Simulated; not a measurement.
# Angle-resolved view of monolayer Ti5S8, part 3 of 3

Wanted: the bands by layer, the work function or ionisation potential, and valence spectra of monolayer Ti5S8.

DFT, LDA, plane-wave PAW, default files, scalar-relativistic.

So far, work function, upper face (eV): step 3 (relaxing the atoms) 5.72.

## (4) Bands by layer (continued)

This run's widths, added to any smearing of the DOS itself: Gaussian 0.15 eV, Lorentzian 0.1 eV plus 0.03 an eV of depth. Table of intensity by binding energy, zero at the Fermi level; values in % of the maximum within 13 eV:

| binding energy (eV) | 21.2 eV | 150 eV | 900 eV | 1486.7 eV | 8047.8 eV |
| --- | --- | --- | --- | --- | --- |
| -1 | 0.986 | 1.09 | 0.651 | 0.431 | 0.185 |
| 0 | 26.7 | 35.7 | 11.3 | 6.06 | 1.41 |
| 1 | 20.8 | 21.4 | 11.7 | 7.00 | 1.65 |
| 2 | 72.0 | 66.3 | 45.9 | 28.6 | 7.40 |
| 3 | 98.8 | 99.0 | 58.9 | 36.0 | 9.11 |
| 4 | 84.4 | 79.6 | 52.0 | 32.0 | 7.90 |
| 5 | 63.0 | 57.7 | 42.0 | 27.0 | 8.74 |
| 6 | 44.5 | 39.5 | 30.8 | 20.1 | 7.12 |
| 7 | 11.6 | 10.2 | 9.02 | 6.29 | 3.03 |
| 8 | 1.54 | 1.74 | 1.86 | 1.50 | 1.07 |
| 9 | 0.731 | 1.24 | 1.79 | 1.62 | 1.42 |
| 10 | 0.450 | 1.51 | 2.79 | 2.69 | 2.59 |
| 11 | 0.311 | 3.44 | 7.31 | 7.28 | 7.26 |
| 12 | - | 35.6 | 78.7 | 79.0 | 79.6 |
| 13 | - | 38.1 | 86.4 | 86.7 | 87.1 |
| 14 | - | 19.2 | 47.5 | 48.2 | 49.5 |
| 15 | - | 6.10 | 16.3 | 16.7 | 17.6 |
| 16 | - | 1.38 | 3.32 | 3.35 | 3.45 |
| 17 | - | 0.671 | 1.50 | 1.50 | 1.52 |

Maxima picked by a test of local sharpness, so broad peaks and shoulders can be missing; peaks within 0.45 eV of a curve's cut are left out. Valence peaks, by row:

| photon energy (eV) | binding energy (eV) | height (% of the maximum within 13 eV) | main shell | its share (%) |
| --- | --- | --- | --- | --- |
| 21.2 | 6.05 | 45.21 | S 3p | 80.63 |
| 21.2 | 4.15 | 89.76 | S 3p | 75.34 |
| 21.2 | 3.05 | 100 | S 3p | 70.64 |
| 21.2 | 0.2 | 44.03 | Ti 3d | 73.72 |
| 150 | 12.25 | 46.01 | S 3s | 83.78 |
| 150 | 6.05 | 40.06 | S 3p | 64.51 |
| 150 | 4.15 | 84.96 | S 3p | 59.32 |
| 150 | 3.05 | 100 | S 3p | 53.36 |
| 150 | 0.2 | 58.33 | Ti 3d | 83.96 |
| 900 | 12.25 | 100 | S 3s | 96.84 |
| 900 | 6.1 | 31.37 | S 3p | 77.74 |
| 900 | 4.15 | 55.09 | S 3p | 80.37 |
| 900 | 3.05 | 59.53 | S 3p | 77.2 |
| 900 | 2.6 | 56.13 | S 3p | 77.62 |
| 900 | 0.2 | 18.78 | Ti 3d | 51.86 |
| 1487 | 12.25 | 100 | S 3s | 97.76 |
| 1487 | 6.1 | 20.57 | S 3p | 72.6 |
| 1487 | 4.8 | 29.06 | S 3p | 74.65 |
| 1487 | 4.15 | 33.89 | S 3p | 79.42 |
| 1487 | 3.1 | 36.36 | S 3p | 76.93 |
| 1487 | 2.55 | 35.45 | S 3p | 74.84 |
| 1487 | 0.2 | 10.07 | S 3p | 44.91 |
| 8048 | 12.25 | 100 | S 3s | 98.16 |
| 8048 | 6.2 | 7.501 | S 3s | 38.16 |
| 8048 | 4.85 | 9.155 | S 3s | 43.96 |
| 8048 | 2.55 | 10.51 | S 3s | 55.48 |

The planar mean, electrostatic potential oscillates, so the rows of the table below give means over windows of 1 Å about each position, cut where the curve ends. Its maxima inside the range that stand out by 2 % of the span (Å: eV): 8.3: -6.63, 9.8: -6.92, 12.3: -2.46, 14.0: -6.13, 15.4: -6.94. Its minima: 7.9: -7.49, 9.1: -10.2, 10.5: -8.90, 13.4: -8.07, 14.7: -10.3, 15.9: -7.61.

From the Fermi level. Table of planar mean, electrostatic potential by z; means over each step:

| z (Å) | planar mean, electrostatic potential (eV) |
| --- | --- |
| 0 | 5.79 |
| 1 | 5.82 |
| 2 | 5.83 |
| 3 | 5.83 |
| 4 | 5.83 |
| 5 | 5.81 |
| 6 | 5.43 |
| 7 | -0.844 |
| 8 | -7.08 |
| 9 | -9.26 |
| 10 | -7.92 |
| 11 | -7.13 |
| 12 | -3.19 |
| 13 | -6.79 |
| 14 | -7.43 |
| 15 | -8.83 |
| 16 | -6.86 |
| 17 | 1.85 |
| 18 | 5.56 |
| 19 | 5.72 |
| 20 | 5.73 |
| 21 | 5.73 |
| 22 | 5.73 |
| 23 | 5.75 |

Shapes are the site's partial DOS without matrix elements, which overweights lines from ligand s bands. The intensity by emission energy less the core level's binding energy, zero at the Fermi level; read off at these points; values in % of the unpolarised maximum:

| emission energy less the core level's binding energy (eV) | S K-beta | S K-beta, E along x | S K-beta, E along y | S K-beta, E along z | S L2,3 | Ti L-alpha |
| --- | --- | --- | --- | --- | --- | --- |
| -17.00 | 0.390 | 0.388 | 0.391 | 0.391 | 1.39 | 0.375 |
| -16.50 | 0.440 | 0.438 | 0.441 | 0.440 | 1.98 | 0.477 |
| -16.00 | 0.512 | 0.510 | 0.514 | 0.511 | 3.24 | 0.651 |
| -15.50 | 0.634 | 0.633 | 0.637 | 0.631 | 7.20 | 1.02 |
| -15.00 | 0.845 | 0.854 | 0.851 | 0.829 | 16.5 | 1.94 |
| -14.50 | 1.14 | 1.17 | 1.15 | 1.11 | 30.7 | 4.00 |
| -14.00 | 1.47 | 1.48 | 1.52 | 1.42 | 49.9 | 7.56 |
| -13.50 | 1.76 | 1.69 | 1.88 | 1.71 | 72.8 | 11.5 |
| -13.00 | 1.97 | 1.89 | 2.05 | 1.96 | 89.6 | 13.0 |
| -12.50 | 2.09 | 2.01 | 2.08 | 2.18 | 98.4 | 14.0 |
| -12.00 | 1.90 | 1.77 | 1.80 | 2.12 | 79.2 | 11.8 |
| -11.50 | 1.56 | 1.49 | 1.50 | 1.68 | 23.5 | 4.69 |
| -11.00 | 1.50 | 1.48 | 1.48 | 1.53 | 7.43 | 2.00 |
| -10.50 | 1.65 | 1.65 | 1.65 | 1.64 | 3.84 | 1.34 |
| -10.00 | 1.93 | 1.95 | 1.93 | 1.90 | 2.43 | 1.14 |
| -9.50 | 2.35 | 2.40 | 2.37 | 2.29 | 1.70 | 1.14 |
| -9.00 | 3.01 | 3.10 | 3.05 | 2.90 | 1.27 | 1.26 |
| -8.50 | 4.10 | 4.27 | 4.16 | 3.87 | 1.01 | 1.55 |
| -8.00 | 6.19 | 6.63 | 6.30 | 5.63 | 0.846 | 2.20 |
| -7.50 | 11.2 | 12.5 | 11.5 | 9.54 | 0.850 | 4.25 |
| -7.00 | 22.6 | 25.0 | 23.4 | 19.5 | 1.42 | 10.9 |
| -6.50 | 40.6 | 41.5 | 41.8 | 38.4 | 2.58 | 23.5 |
| -6.00 | 53.3 | 51.5 | 54.3 | 54.2 | 2.88 | 32.0 |
| -5.50 | 60.2 | 57.2 | 58.5 | 64.8 | 2.96 | 35.6 |
| -5.00 | 75.8 | 76.3 | 76.4 | 74.5 | 3.86 | 53.0 |
| -4.50 | 89.2 | 93.4 | 92.6 | 81.7 | 3.86 | 73.5 |
| -4.12 | 94.8 | 97.5 | 97.3 | 89.4 | 3.56 | 81.8 |
| -4.00 | 95.0 | 97.3 | 97.2 | 90.6 | 3.44 | 81.6 |
| -3.50 | 96.1 | 96.7 | 97.7 | 93.9 | 3.54 | 87.1 |
| -3.32 | 98.0 | 97.1 | 98.4 | 98.6 | 3.93 | 94.0 |
| -3.00 | 99.9 | 93.7 | 94.0 | 112 | 4.74 | 99.4 |
| -2.62 | 97.2 | 86.0 | 84.7 | 121 | 5.71 | 83.8 |
| -2.50 | 95.2 | 84.8 | 83.3 | 118 | 5.68 | 77.3 |
| -2.00 | 79.6 | 79.2 | 79.0 | 80.5 | 3.66 | 57.4 |
| -1.50 | 51.9 | 54.2 | 54.7 | 46.8 | 1.48 | 40.2 |
| -1.00 | 30.4 | 30.3 | 30.4 | 30.4 | 0.787 | 40.7 |
| -0.50 | 20.4 | 18.7 | 19.0 | 23.0 | 0.893 | 73.1 |
| 0.00 | 13.1 | 11.3 | 11.4 | 15.5 | 0.768 | 65.3 |
| 0.50 | 6.43 | 5.78 | 5.83 | 7.16 | 0.168 | 10.8 |
| 1.00 | 3.89 | 3.66 | 3.68 | 4.18 | 0.122 | 3.31 |

Shapes are the site's partial DOS without matrix elements, which overweights lines from ligand s bands. Emission peaks, by row:

| line | energy (eV) | height (%) |
| --- | --- | --- |
| S K-beta | -3 | 100 |
| S K-beta, E along x | -4.1 | 97.56 |
| S K-beta, E along x | -3.35 | 97.12 |
| S K-beta, E along y | -4.1 | 97.39 |
| S K-beta, E along y | -3.35 | 98.45 |
| S K-beta, E along z | -2.65 | 121.1 |
| S L2,3 | -12.35 | 100 |
| S L2,3 | -2.55 | 5.742 |
| Ti L-alpha | -12.35 | 14.25 |
| Ti L-alpha | -4.1 | 81.83 |
| Ti L-alpha | -3.05 | 100 |
| Ti L-alpha | -0.25 | 86.41 |

The spectra weight each projected shell by its atomic cross section (Dirac–Hartree–Slater) and angular factor, for linear light with the analyser at 0° from the polarisation. Broadening, on top of any smearing of the DOS itself: a Gaussian of 0.15 eV and a Lorentzian of 0.1 eV plus 0.03 times the binding energy (full widths), Fermi edge at 300 K. Each atom is damped by exp[−depth/(λ cos θ)], θ = 0° from the normal, λ from the universal curve. Curves are cut 10 eV under the photon energy, above any shell that the free atom's threshold puts out of reach, or at the lower edge of the window: 11.2 eV at 21.2 eV, 17.1 eV at 150 eV, 17.1 eV at 900 eV, 17.1 eV at 1486.7 eV and 17.1 eV at 8047.8 eV. A star in tables and legends marks shells that hold the states left over by the projection (1.1 % of the filled ones), a stand-in for orbitals that the files don't project on. Dipole terms alone, which is rough above 3 keV; no background, satellites or final-state effects.

How the area divides among the shells (%):

| shell | 21.2 eV | 150 eV | 900 eV | 1486.7 eV | 8047.8 eV |
| --- | --- | --- | --- | --- | --- |
| S 3s | 0.0 | 18.9 | 50.6 | 63.3 | 88.0 |
| S 3p | 72.8 | 44.5 | 39.6 | 29.8 | 5.9 |
| Ti 4s | 0.2 | 0.7 | 2.2 | 3.0 | 5.7 |
| Ti 3d | 26.9 | 35.8 | 7.2 | 3.7 | 0.2 |

Regions along c: top from 14.0 to 20.1 Å, middle from 9.8 to 14.0 Å, bottom from 3.6 to 9.8 Å.

States with weight above 0.08 nearest the zero at X of the zone, within the window kept, -7.3 to 1.9 eV (levels that the program groups as degenerate share a row):

| E (eV) | weight, total | weight, top | weight, middle | weight, bottom |
| --- | --- | --- | --- | --- |
| -0.08 | 1.00 | 0.18 | 0.57 | 0.25 |
| 0.16 | 1.00 | 0.10 | 0.46 | 0.44 |
| 0.66 | 1.00 | 0.38 | 0.32 | 0.29 |
| 0.78 | 1.00 | 0.52 | 0.24 | 0.25 |
| 0.96 | 1.00 | 0.75 | 0.14 | 0.11 |
| 1.00 | 1.00 | 0.48 | 0.22 | 0.30 |
| 1.18 | 1.00 | 0.33 | 0.21 | 0.46 |
| 1.27 | 1.00 | 0.26 | 0.17 | 0.57 |
| 1.66 | 1.00 | 0.16 | 0.45 | 0.39 |
| 1.67 | 1.00 | 0.13 | 0.67 | 0.21 |

States with weight above 0.08 nearest the zero at Γ of the zone, within the window kept, -7.3 to 1.9 eV (levels that the program groups as degenerate share a row):

| E (eV) | weight, total | weight, top | weight, middle | weight, bottom |
| --- | --- | --- | --- | --- |
| -0.44 | 1.00 | 0.59 | 0.24 | 0.17 |
| -0.41 | 1.00 | 0.44 | 0.41 | 0.15 |
| -0.37 | 1.00 | 0.35 | 0.47 | 0.18 |
| 0.08 | 1.00 | 0.09 | 0.29 | 0.62 |
| 0.11 | 1.00 | 0.10 | 0.30 | 0.60 |
| 0.25 | 1.00 | 0.32 | 0.33 | 0.35 |
| 0.39 | 1.00 | 0.63 | 0.11 | 0.26 |
| 0.41 | 1.00 | 0.77 | 0.10 | 0.12 |
| 0.73 | 1.00 | 0.21 | 0.31 | 0.48 |
| 0.93 | 1.00 | 0.35 | 0.37 | 0.28 |

States with weight above 0.08 nearest the zero at Y of the zone, within the window kept, -7.3 to 1.9 eV (levels that the program groups as degenerate share a row):

| E (eV) | weight, total | weight, top | weight, middle | weight, bottom |
| --- | --- | --- | --- | --- |
| -0.93 | 1.00 | 0.09 | 0.50 | 0.41 |
| -0.03 | 1.00 | 0.69 | 0.16 | 0.15 |
| 0.02 | 1.00 | 0.15 | 0.16 | 0.69 |
| 0.06 | 1.00 | 0.64 | 0.16 | 0.20 |
| 0.39 | 1.00 | 0.14 | 0.50 | 0.36 |
| 0.82 | 1.00 | 0.24 | 0.34 | 0.42 |
| 0.95 | 1.00 | 0.50 | 0.35 | 0.14 |
| 1.08 | 1.00 | 0.21 | 0.48 | 0.31 |
| 1.34 | 1.00 | 0.16 | 0.14 | 0.70 |
| 1.39 | 1.00 | 0.24 | 0.23 | 0.53 |

States with weight above 0.08 nearest the zero at S of the zone, within the window kept, -7.3 to 1.9 eV (levels that the program groups as degenerate share a row):

| E (eV) | weight, total | weight, top | weight, middle | weight, bottom |
| --- | --- | --- | --- | --- |
| -1.72 | 1.00 | 0.42 | 0.29 | 0.29 |
| -0.99 | 1.00 | 0.07 | 0.35 | 0.58 |
| -0.97 | 1.00 | 0.21 | 0.31 | 0.48 |
| -0.42 | 1.00 | 0.76 | 0.15 | 0.08 |
| -0.38 | 1.00 | 0.59 | 0.15 | 0.26 |
| 1.08 | 1.00 | 0.06 | 0.62 | 0.32 |
| 1.22 | 1.00 | 0.13 | 0.55 | 0.32 |
| 1.66 | 1.00 | 0.05 | 0.22 | 0.73 |
| 1.70 | 1.00 | 0.62 | 0.23 | 0.14 |
| 1.72 | 1.00 | 0.56 | 0.03 | 0.41 |

The largest force component on a free atom is 0.142 eV/Å. The relaxation held a dispersion term that this run leaves out, so the two needn't agree; the term doesn't enter the levels. At the Fermi level the DOS is 7.05 states/eV a cell, and on the broadened curves Ti 3d holds 76 % of the total there.

## (5) Maps in the surface zone

Analysers record intensity over the zone at fixed energy, so the same weights are taken on a square grid of wave vectors.

File input.yaml:

```yaml
crystal:
  lattice:
    - [3.2825820947, 0.0, 0.0]
    - [0.0, 5.7014607004, 0.0]
    - [0.0, 0.0, 23.7520917417]
  atoms:
    - { symbol: S, position: [0.0, 0.0542318405, 0.678782464] }
    - { symbol: S, position: [0.5, 0.5525782774, 0.676692788] }
    - { symbol: Ti, position: [0.5, 0.2140258585, 0.6188512414] }
    - { symbol: Ti, position: [0.0, 0.7261731114, 0.6188835794] }
    - { symbol: S, position: [0.5, 0.8829227152, 0.5560581841] }
    - { symbol: S, position: [0.0, 0.391534547, 0.5556434948] }
    - { symbol: Ti, position: [0.5, 0.2136142594, 0.4924851603] }
    - { symbol: S, position: [0.0, 0.0220308699, 0.4419408483] }
    - { symbol: S, position: [0.5, 0.5579295833, 0.4433188736] }
    - { symbol: Ti, position: [0.0, 0.3704975459, 0.3834893202] }
    - { symbol: Ti, position: [0.5, 0.8701314456, 0.3788891512] }
    - { symbol: S, position: [0.5, 0.2105471232, 0.3227646759] }
    - { symbol: S, position: [0.0, 0.7019190797, 0.3203257138] }
kpoints:
  mp_grid: { grid: [12, 8, 1] }
scf:
  occupations: { method: fermi_dirac, width: 0.05 }
  n_extra_bands: 13
hamiltonian:
  xc: lda
  pseudopotentials: { kind: paw }
output:
  forces: true
  write_potential: true
  volumetric_format: []
  eigenstates:
    kpoints:
      - [0.4049418, -0.0335464, 0.0]
      - [0.45453, -0.0335464, 0.0]
      - [-0.4958818, -0.0335464, 0.0]
      - [-0.4462937, -0.0335464, 0.0]
      - [-0.3967055, -0.0335464, 0.0]
      - [-0.3471173, -0.0335464, 0.0]
      # [... 161 more points ...]
      - [-0.0495882, 0.0, 0.0]
      - [0.0, 0.0, 0.0]
    e_range: [-3.0, 1.5]
    unfold:
      supercell_matrix: [[1, 0, 0], [0, 1, 0], [0, 0, 1]]
      layers:
        axis: 3
        edges: [0.151919, 0.413329, 0.413429, 0.58737, 0.58747, 0.847188]
efield:
  axis: 3
  dipole_correction: true
```

Run with:

```bash
$ dft run input.yaml --threads 2 --pin off --max-ram 6144MiB --backend cpu --events-out ev --progress --plain --runs-dir out
```

Numbers of over 12 decimals in the logs are rounded to 6 here.

The log of the run:

```text
[...]
Crystal: 13 atoms, lattice volume = 444.533 Å³
Basis set: ecut = 420 eV, 8663 PW (Γ)
Bands: 67, of which v1, the nominal top of the filled ones, is band 54 counted from 1 (53 counted from 0)
Symmetry: 2 space group operations
[...]
k-points: 35 of 96 (time reversal used)
[...]
SCF iter   1: F=—  HF=-19226.889754 eV  |F-HF|=—  |Δ(HF+E_count)|=         —  Δρ=6.95e-3  dr2=6.32e-1  ethr=1.77e-3  p=0.006 e·Å  D=2.55e-3 V/Å  ΔV_dip=-0.06 eV  dr2_dipole=7.22e-2  V_vac-E_F(+/−)=5.91/5.98 eV  ⟨swp⟩=7.4  Hψ=10398  notcnv=0  defer=7
[...]
SCF iter   8: F=-19226.831935 eV  HF=-19226.831935 eV  |F-HF|=1.48e-8  |Δ(HF+E_count)|=   1.09e-7  Δρ=1.22e-6  dr2=1.73e-8  ethr=9.26e-11  p=0.011 e·Å  D=4.34e-3 V/Å  ΔV_dip=-0.10 eV  dr2_dipole=4.12e-9  V_vac-E_F(+/−)=5.73/5.83 eV  ⟨swp⟩=18.0  Hψ=19256  notcnv=0
SCF 1 converged in 8 iterations: F = -19226.831935 eV  dr2 = 1.73e-8
[...]
SCF converged after 8 iterations
Free energy (F): -19226.831935 eV
[...]
Internal energy: -19226.775409 eV  (E = F + TS)
E sigma→0 (E₀):  -19226.803672 eV
Entropy (-TS):   -0.056526 eV (-4.348 meV/atom)
Fermi energy:    2.006919 eV
Dipole field:    D = 0.004278 V/Å  (p = 0.010508 e·Å, saw-weighted, corrected)
Work function:   Φ+ = 5.7267 eV   Φ− = 5.8283 eV
[...]
--- Forces (eV/Å), atoms counted from 1 ---
  atom   1  S      0.00000000    -0.00483092     0.12663586
  atom   2  S      0.00000000     0.00601801     0.14238652
  atom   3  Ti     0.00000000    -0.01325654     0.13071197
  atom   4  Ti     0.00000000     0.00266461     0.10908373
  atom   5  S      0.00000000     0.00974907     0.04910891
  atom   6  S      0.00000000    -0.01237739     0.03007127
  atom   7  Ti     0.00000000     0.02253541     0.01613167
  atom   8  S      0.00000000    -0.01330493    -0.05408753
  atom   9  S      0.00000000     0.01256894    -0.03346513
  atom  10  Ti     0.00000000    -0.01152297    -0.12800212
  atom  11  Ti     0.00000000    -0.00939534    -0.12095343
  atom  12  S      0.00000000     0.00968898    -0.12543078
  atom  13  S      0.00000000     0.00145960    -0.14214298
  max |Σ_I F_I| component: 4.80e-5 eV/Å
--- Band table (eV; the first three rows and the last of 35) ---
  k-point 0: bands = [... 50 lower, 1.0549, 1.5644, 1.5957, 1.6368, 2.0896, 2.1128, 2.2542, 2.3979, ... 9 higher]
  k-point 1: bands = [... 50 lower, 1.0169, 1.0975, 1.3324, 1.6171, 2.2124, 2.2505, 2.3098, 2.5073, ... 9 higher]
  k-point 2: bands = [... 50 lower, 0.7692, 0.9234, 1.0071, 1.7002, 2.1780, 2.2702, 2.3085, 2.7884, ... 9 higher]
  k-point 34: bands = [... 50 lower, 0.1510, 0.2907, 1.0181, 1.0352, 1.5870, 1.6268, 3.0919, 3.2250, ... 9 higher]
```

Elapsed: 7.8 min, on 2 threads of Arm Neoverse V1, shared host; peak memory 2.4 GiB.

A(k, E = +0.00 eV), top over kx and ky. Zero: Fermi level; centre [0, 0, 0]; axes [1, 0, 0], [0, 1, 0].

Values in eV⁻¹, 12 rows by 16 columns, each cell a mean:
```
0.56 0.56 0.56 0.62 0.80 1.21 1.38 1.02 1.02 1.38 1.21 0.80 0.62 0.56 0.56 0.56
1.14 1.19 1.15 1.12 1.29 1.07 1.40 0.97 0.97 1.40 1.07 1.29 1.12 1.15 1.19 1.14
1.37 1.31 1.37 1.26 1.25 0.94 1.40 1.76 1.76 1.40 0.94 1.25 1.26 1.37 1.31 1.37
0.97 0.66 0.97 1.53 1.33 0.96 1.29 2.28 2.28 1.29 0.96 1.33 1.53 0.97 0.66 0.97
1.51 1.70 1.52 1.16 1.31 1.00 1.44 1.17 1.17 1.44 1.00 1.31 1.16 1.52 1.70 1.51
0.67 0.62 0.66 0.80 0.96 1.15 1.37 0.97 0.97 1.37 1.15 0.96 0.80 0.66 0.62 0.67
0.67 0.62 0.66 0.80 0.96 1.15 1.37 0.97 0.97 1.37 1.15 0.96 0.80 0.66 0.62 0.67
1.51 1.70 1.52 1.16 1.31 1.00 1.44 1.17 1.17 1.44 1.00 1.31 1.16 1.52 1.70 1.51
0.97 0.66 0.97 1.53 1.33 0.96 1.29 2.28 2.28 1.29 0.96 1.33 1.53 0.97 0.66 0.97
1.37 1.31 1.37 1.26 1.25 0.94 1.40 1.76 1.76 1.40 0.94 1.25 1.26 1.37 1.31 1.37
1.14 1.19 1.15 1.12 1.29 1.07 1.40 0.97 0.97 1.40 1.07 1.29 1.12 1.15 1.19 1.14
0.56 0.56 0.56 0.62 0.80 1.21 1.38 1.02 1.02 1.38 1.21 0.80 0.62 0.56 0.56 0.56
```
Columns: kx (Å⁻¹) from -1.14 to 1.14; rows upwards: ky (Å⁻¹) from -1.14 to 1.14.

A(k, E = -0.50 eV), top over kx and ky. Zero: Fermi level; centre [0, 0, 0]; axes [1, 0, 0], [0, 1, 0].

Ten even steps from '0' (0.14 eV⁻¹) to '9' (2.64 eV⁻¹):
```
0000000001269621000000000
0000000001259521000000000
0000000001235321000000000
1111111101113111011111111
1111111101111111011111111
3333321101111111011233333
3675321001101011001235763
3554321001101011001234553
2222211101111111011122222
1111111101112111011111111
0000000001124211000000000
0000000001248421000000000
0000000001279721000000000
0000000001248421000000000
0000000001124211000000000
1111111101112111011111111
2222211101111111011122222
3554321001101011001234553
3675321001101011001235763
3333321101111111011233333
1111111101111111011111111
1111111101113111011111111
0000000001235321000000000
0000000001259521000000000
0000000001269621000000000
```
Columns: kx (Å⁻¹) from -1.14 to 1.14; rows upwards: ky (Å⁻¹) from -1.14 to 1.14.

Levels are drawn here with a half width of 0.15 eV, so heights of A(k,E) don't compare between steps with other widths.

In the map at +0.00 eV the intensity peaks 0.57 Å⁻¹ from the map's centre (the map runs past the first zone), and 68 % of the points pass 30 % of that peak; the grid step of 0.09 Å⁻¹ is coarse against sharp contours.

## (6) Results

| Quantity | Value |
| --- | --- |
| work function | 5.73 eV (other face 5.83 eV) |
| Ti 3d centre of the filled part above −10 eV, from the plotted curve, middle | -3.03 eV |

What this shows: The Fermi level of monolayer Ti5S8 lies 5.73 eV (other face 5.83 eV) below the vacuum. At 21.2 eV the valence spectrum has its highest listed peaks within 10.8 eV at 0.2 eV (Ti 3d), 3.0 eV (S 3p), 4.2 eV (S 3p) and 6.0 eV (S 3p). At 1486.7 eV the valence spectrum has its highest listed peaks within 13 eV at 2.5 eV (S 3p), 3.1 eV (S 3p), 4.2 eV (S 3p), 4.8 eV (S 3p) and 12.2 eV (S 3s). The shell named is the one with most of the intensity, cross sections included, not always the one with most states there. In the main run, from 1486.7 eV towards hard X-rays the S 3s share grows by 25 points, as its cross section falls more slowly with photon energy than those of the shells it gains on. The run has no spin polarisation and ends without a clear gap; magnetic or distorted states weren't searched for. The structure comes from a computed Materials Project entry, not from a measurement.

[Logs are printed without paths, hosts, clocks, repeated set-up lines and the standing remarks that a program may print on its own settings, such as how far it seeks lower states.]

[Hosts, paths, dates, database ids (printed as entryN), source tags and the programs' standing remarks are cut or masked in the printed files.]

[Maps of the electrostatic potential energy from the program leave out the sawtooth potential of an applied field or a dipole correction, so their vacuum need not be flat; work functions include it.]
